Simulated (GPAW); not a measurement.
# Core-hole calculation of the O K edge in CaH2O2 (P3m1), part 2 of 4

Wanted: the O K-edge spectrum of CaH2O2 (P3m1), site by site, with its photon-energy scale.

GPAW 26.7.0; X-ray absorption from dipole matrix elements to empty bands, plane-wave PAW LDA.

So far. Step 2 (Ground state of the crystal): The mesh shows a gap of 3.51 eV, so the hole is first treated in a charged cell, without the excited electron. Step 3 (Spectrum without a core hole, O atom 2): Main maxima below 24 eV (height): 2.8 eV (1.41), 5.8 eV (2.42), 10.8 eV (1.23) and 18.6 eV (1.03). A K edge sees empty p states on the absorber.

**4. Spectrum without a core hole, O atom 3**

Without a hole the spectrum is the empty density of states of the right symmetry on the absorber, weighted by matrix elements. It needs only the small cell and serves as the baseline. The data set with a hole of occupation 0 only carries the core orbital.

The absorber has 1 H at 0.98 Å and 3 Ca at 2.38 Å (4-fold, site symmetry 3m).

xas.py

```python
import numpy as np
from ase import Atoms
from ase.parallel import parprint, paropen
from gpaw import GPAW, PW, FermiDirac, Mixer, MixerDif, setup_paths
from gpaw.test import gen
setup_paths.insert(0, '.')
gen('O', name='nch1s', xcname='LDA', corehole=(1, 0, 0), write_xml=True)
from gpaw.mpi import world
world.barrier()

atoms = Atoms('CaO2H2',
    cell=[[3.86913594, 0, 0],
     [-1.93456797, 3.35077002, 0],
     [0, 0, 4.622977]],
    scaled_positions=[[0, 0, 0.975024],
     [0.66666667, 0.33333333, 0.20789],
     [0.33333333, 0.66666667, 0.794976],
     [0.66666667, 0.33333333, 0.419131],
     [0.33333333, 0.66666667, 0.007838]],
    pbc=True)
atoms.calc = calc = GPAW(legacy_gpaw=True, mode=PW(500), xc='LDA', setups={2: 'nch1s'},
    kpts={'size': (7, 7, 6), 'gamma': True}, occupations=FermiDirac(0.02),
    charge=0, mixer=Mixer(0.1, 5, 50), maxiter=150,
    convergence={'density': 0.0001}, txt='scf.txt')
energy = atoms.get_potential_energy() + calc.get_reference_energy()
ef = calc.get_fermi_level()
out = dict(energy=energy, fermi=ef, forces=atoms.get_forces().tolist())
parprint(f'all-electron energy {energy:.4f} eV, Fermi level {ef:.4f} eV')
ev = np.array([[calc.get_eigenvalues(k, s) for k in range(len(calc.get_ibz_k_points()))] for s in range(calc.get_number_of_spins())])
out['homo'], out['lumo'], out['counts'] = ev[ev < ef].max(), ev[ev > ef].min(), sorted(set((ev < ef).sum((0, 2)).tolist()))
out['filled'] = (ev[:, 0] < ef).sum(1).tolist()

from ase.units import Ha
from gpaw.xas import dipole_matrix_elements
nb = int(calc.get_number_of_electrons() / 2) + 39
top = nb
nscf = calc.fixed_density(kpts={'size': (7, 7, 5), 'gamma': True},
    convergence={'eigenstates': 1.0}, txt='nscf.txt')
nscf.diagonalize_full_hamiltonian(nbands=nb)
cell = atoms.cell.array
ops = [cell.T @ U.T @ np.linalg.inv(cell.T) for U in nscf.wfs.kd.symmetry.op_scc]
filled = [12]  # bands filled in the ground state, by spin
E = np.arange(-25, 34, 0.1)
fwhm = np.interp(E, [4, 25], [0.9, 3.5])
Y, X, zero, highest = 0, 0, 1e9, 1e9
for spin in range(nscf.get_number_of_spins()):
    wfs = nscf.wfs
    A = dipole_matrix_elements(wfs.setups[2])
    eps = np.zeros((wfs.kd.nibzkpts, nb))
    d = np.zeros((3, A.shape[1], wfs.kd.nibzkpts, nb), complex)
    for kpt in wfs.kpt_u:
        if kpt.s == spin and 2 in kpt.P_ani:
            eps[kpt.k] = kpt.eps_n * Ha
            d[:, :, kpt.k] = (kpt.weight * wfs.nspins / 2) ** 0.5 * np.inner(A, kpt.P_ani[2])
    world.sum(eps)
    world.sum(d)
    T = np.einsum('amkn,bmkn->abkn', d, d.conj()).real
    T = sum(np.einsum('ai,ijkn,bj->abkn', R, T, R) for R in ops) / len(ops)
    empty = np.ones_like(eps, bool) & (np.arange(nb) >= filled[spin])
    zero, highest = min(zero, eps[empty].min()), min(highest, eps[:, top - 1].min())
    lines = [(eps, T, empty)] if spin == 0 else lines + [(eps, T, empty)]
for eps, T, empty in lines:
    f = np.einsum('aakn->akn', T).reshape(3, -1)
    x = eps.ravel() - zero
    w = np.interp(x, E, fwhm) / 2.35482
    g = np.exp(-0.5 * ((E[:, None] - x) / w) ** 2) / (w * (2 * np.pi) ** 0.5)
    Y = Y + (f * empty.ravel()) @ g.T
    X = X + (f * ~empty.ravel()) @ g.T
out.update(E=E.round(2).tolist(), xas=Y.tolist(), xes=X.tolist(), zero=zero, valid=highest - zero, nk=len(eps), nb=nb)
for i in range(0, len(E), 10):
    parprint(f'{E[i]:7.2f}', *(f'{v:10.3e}' for v in Y[:, i]))
import json
with paropen('out.json', 'w') as f:
    json.dump(out, f)
```

Launch:

```
OMP_NUM_THREADS=1 mpirun -n 4 gpaw python xas.py
```

Numbers of over 12 decimals in the logs are rounded to 6 here.

The program printed:

```text
Input parameters:
  convergence: {density: 0.0001}
  kpts: {gamma: True,
         size: (7, 7, 6)}
  maxiter: 150
  mixer: {backend: pulay,
          beta: 0.1,
          method: separate,
          nmaxold: 5,
          weight: 50}
  mode: {ecut: 500.0,
         name: pw}
  occupations: {fixmagmom: False,
                name: fermi-dirac,
                width: 0.02}
  setups: {2: nch1s}

Initialize ...

[...]
*p    :     0.662075
*d    :     0.000000
--------------------------------

Diagonalizing with gridspacing h=0.050

state   all-electron     PAW
-------------------------------
2s:      -0.872866    -0.873954
2p:      -0.337925    -0.341740
*d:                    0.050276
*f:                    0.077289
-------------------------------
all-electron energy -22575.4358 eV, Fermi level 0.9002 eV
[...]
32.00  7.264e-05  7.264e-05  5.238e-05
  33.00  6.828e-05  6.827e-05  5.994e-05
[key lines of the parts left out:]
Converged after 18 iterations.
Dipole moment: (0.050004, -0.028870, 2.378766) |e|*Ang
Free energy:    -28.948865
Fermi level: 0.90024
```

It took 2.9 min on 4 MPI ranks of Arm Neoverse V2, shared host; peak memory 0.44 GiB; 12 min of CPU time.

The O K spectrum, O atom 3, no core hole (energy from the lowest empty level; intensity scaled to a mean of 1 over the first 20 eV; polarised curves are means over the symmetry-equivalent atoms):

| E (eV) | isotropic | ε ⊥ c | ε ∥ c |
| --- | --- | --- | --- |
| -2.00 | 0.00 | 0.00 | 0.00 |
| -1.25 | 0.00 | 0.00 | 0.00 |
| -0.50 | 0.00 | 0.00 | 0.00 |
| 0.25 | 0.02 | 0.02 | 0.02 |
| 1.00 | 0.10 | 0.11 | 0.10 |
| 1.75 | 0.39 | 0.29 | 0.60 |
| 2.50 | 1.94 | 1.23 | 3.37 |
| 3.25 | 1.85 | 0.92 | 3.72 |
| 4.00 | 0.95 | 0.39 | 2.08 |
| 4.75 | 0.95 | 0.78 | 1.31 |
| 5.50 | 2.06 | 2.63 | 0.91 |
| 6.25 | 1.49 | 1.82 | 0.84 |
| 7.00 | 0.75 | 0.74 | 0.75 |
| 7.75 | 0.95 | 0.99 | 0.86 |
| 8.50 | 1.27 | 1.26 | 1.27 |
| 9.25 | 1.39 | 1.11 | 1.94 |
| 10.00 | 1.55 | 1.01 | 2.63 |
| 10.75 | 1.42 | 1.07 | 2.11 |
| 11.50 | 1.15 | 1.11 | 1.22 |
| 12.25 | 1.06 | 1.10 | 0.97 |
| 13.00 | 0.89 | 0.91 | 0.85 |
| 13.75 | 0.66 | 0.64 | 0.69 |
| 14.50 | 0.58 | 0.55 | 0.62 |
| 15.25 | 0.61 | 0.60 | 0.63 |
| 16.00 | 0.65 | 0.64 | 0.67 |
| 16.75 | 0.68 | 0.65 | 0.75 |
| 17.50 | 0.76 | 0.68 | 0.91 |
| 18.25 | 0.85 | 0.73 | 1.09 |
| 19.00 | 0.90 | 0.77 | 1.17 |
| 19.75 | 0.88 | 0.77 | 1.09 |
| 20.50 | 0.82 | 0.76 | 0.93 |
| 21.25 | 0.79 | 0.76 | 0.86 |
| 22.00 | 0.79 | 0.74 | 0.87 |
| 22.75 | 0.77 | 0.70 | 0.92 |
| 23.50 | 0.74 | 0.65 | 0.92 |
| 24.25 | 0.70 | 0.60 | 0.90 |
| 25.00 | 0.68 | 0.58 | 0.87 |
| 25.75 | 0.67 | 0.60 | 0.83 |
| 26.50 | 0.70 | 0.65 | 0.80 |
| 27.25 | 0.76 | 0.75 | 0.78 |
| 28.00 | 0.82 | 0.87 | 0.74 |
| 28.75 | 0.88 | 0.98 | 0.69 |
| 29.50 | 0.89 | 1.03 | 0.62 |
| 30.25 | 0.86 | 1.01 | 0.56 |
| 31.00 | 0.80 | 0.93 | 0.54 |
| 31.75 | 0.75 | 0.84 | 0.57 |

Main maxima below 24 eV (height): 2.8 eV (2.31), 5.7 eV (2.18), 10.2 eV (1.56) and 19.1 eV (0.90). 

The same matrix elements for filled bands give the O K emission of O atom 3 (ground-state approximation; energy from the lowest empty level, largest value 1):

| E (eV) | emission |
| --- | --- |
| -24.00 | 0.00 |
| -23.25 | 0.00 |
| -22.50 | 0.01 |
| -21.75 | 0.00 |
| -21.00 | 0.00 |
| -20.25 | 0.02 |
| -19.50 | 0.01 |
| -18.75 | 0.00 |
| -18.00 | 0.00 |
| -17.25 | 0.00 |
| -16.50 | 0.00 |
| -15.75 | 0.00 |
| -15.00 | 0.00 |
| -14.25 | 0.00 |
| -13.50 | 0.00 |
| -12.75 | 0.00 |
| -12.00 | 0.00 |
| -11.25 | 0.00 |
| -10.50 | 0.00 |
| -9.75 | 0.00 |
| -9.00 | 0.02 |
| -8.25 | 0.30 |
| -7.50 | 0.30 |
| -6.75 | 0.05 |
| -6.00 | 0.02 |
| -5.25 | 0.46 |
| -4.50 | 0.97 |
| -3.75 | 0.47 |
| -3.00 | 0.04 |
| -2.25 | 0.00 |
| -1.50 | 0.00 |
| -0.75 | 0.00 |
| 0.00 | 0.00 |
| 0.75 | 0.00 |
| 1.50 | 0.00 |
| 2.25 | 0.00 |
| 3.00 | 0.00 |

Emission maxima: -7.8 eV (0.40) and -4.6 eV (1.00).

**5. Reference energy of the supercell**

The photon energy needs a difference of total energies, so the cell and mesh of the coming hole run are first run without a hole.

scf.py

```python
import numpy as np
from ase import Atoms
from ase.parallel import parprint, paropen
from gpaw import GPAW, PW, FermiDirac, Mixer, MixerDif, setup_paths
from gpaw.test import gen
setup_paths.insert(0, '.')
gen('O', name='nch1s', xcname='LDA', corehole=(1, 0, 0), write_xml=True)
from gpaw.mpi import world
world.barrier()

atoms = Atoms('Ca6O12H12',
    cell=[[5.80370391, -3.35077002, 0],
     [-5.80370391, -3.35077002, 0],
     [0, 0, -9.245954]],
    scaled_positions=[[0, 0, 0.512488],
     [0.66666667, 0.33333333, 0.512488],
     [0, 0, 0.012488],
     [0.33333333, 0.66666667, 0.512488],
     [0.66666667, 0.33333333, 0.012488],
     [0.33333333, 0.66666667, 0.012488],
     [0, 0.66666667, 0.896055],
     [0.66666667, 0, 0.896055],
     [0, 0.66666667, 0.396055],
     [0.33333333, 0.33333333, 0.896055],
     [0.66666667, 0, 0.396055],
     [0.33333333, 0.33333333, 0.396055],
     [0.66666667, 0.66666667, 0.602512],
     [0.33333333, 0, 0.602512],
     [0.66666667, 0.66666667, 0.102512],
     [0, 0.33333333, 0.602512],
     [0.33333333, 0, 0.102512],
     [0, 0.33333333, 0.102512],
     [0, 0.66666667, 0.7904345],
     [0.66666667, 0, 0.7904345],
     [0, 0.66666667, 0.2904345],
     [0.33333333, 0.33333333, 0.7904345],
     [0.66666667, 0, 0.2904345],
     [0.33333333, 0.33333333, 0.2904345],
     [0.66666667, 0.66666667, 0.996081],
     [0.33333333, 0, 0.996081],
     [0.66666667, 0.66666667, 0.496081],
     [0, 0.33333333, 0.996081],
     [0.33333333, 0, 0.496081],
     [0, 0.33333333, 0.496081]],
    pbc=True)
atoms.calc = calc = GPAW(legacy_gpaw=True, mode=PW(500), xc='LDA', setups={6: 'nch1s'},
    kpts={'size': (3, 3, 2), 'gamma': True}, occupations=FermiDirac(0.02),
    charge=0, mixer=Mixer(0.1, 5, 50), maxiter=150,
    convergence={'density': 0.0001}, txt='scf.txt')
energy = atoms.get_potential_energy() + calc.get_reference_energy()
ef = calc.get_fermi_level()
out = dict(energy=energy, fermi=ef, forces=atoms.get_forces().tolist())
parprint(f'all-electron energy {energy:.4f} eV, Fermi level {ef:.4f} eV')
ev = np.array([[calc.get_eigenvalues(k, s) for k in range(len(calc.get_ibz_k_points()))] for s in range(calc.get_number_of_spins())])
out['homo'], out['lumo'], out['counts'] = ev[ev < ef].max(), ev[ev > ef].min(), sorted(set((ev < ef).sum((0, 2)).tolist()))
out['filled'] = (ev[:, 0] < ef).sum(1).tolist()
import json
with paropen('out.json', 'w') as f:
    json.dump(out, f)
```

Launch:

```
OMP_NUM_THREADS=1 mpirun -n 4 gpaw python scf.py
```

The program printed:

```text
Input parameters:
  convergence: {density: 0.0001}
  kpts: {gamma: True,
         size: (3, 3, 2)}
  maxiter: 150
  mixer: {backend: pulay,
          beta: 0.1,
          method: separate,
          nmaxold: 5,
          weight: 50}
  mode: {ecut: 500.0,
         name: pw}
  occupations: {fixmagmom: False,
                name: fermi-dirac,
                width: 0.02}
  setups: {6: nch1s}

Initialize ...

[...]
2s(2) :    -0.872866     1.079797
*s    :     0.127134
2p(4) :    -0.337925     0.876472
*p    :     0.662075
*d    :     0.000000
--------------------------------

Diagonalizing with gridspacing h=0.050

state   all-electron     PAW
-------------------------------
2s:      -0.872866    -0.873954
2p:      -0.337925    -0.341740
*d:                    0.050276
*f:                    0.077289
-------------------------------
all-electron energy -135452.6084 eV, Fermi level 0.9027 eV
[key lines of the parts left out:]
Converged after 18 iterations.
Dipole moment: (0.000000, -0.000005, 14.272820) |e|*Ang
Free energy:   -173.686953
Fermi level: 0.90273
```

The job ended after 78 s (4 MPI ranks; peak memory 0.35 GiB; 5.2 min of CPU time).

Reference energy: -135452.608 eV with the cores included.

[end of part 2 of 4]

[Banner, clock and machine lines of the logs are left out without a mark of their own.]

[Logs are printed without paths, hosts, clocks, repeated set-up lines and the standing remarks that a program may print on its own settings, such as how far it seeks lower states.]

[Hosts, paths, dates, database ids (printed as entryN), source tags and the programs' standing remarks are cut or masked in the printed files.]

[Lists of maxima count a maximum above −3 eV only where it reaches 4 % of the highest in the window and stands out from its surroundings by 2 % of it (1.5 % where it reaches 55 %); shoulders and weaker maxima are passed over, and of the rest the first, up to two pre-edge ones and the few strongest are named.]
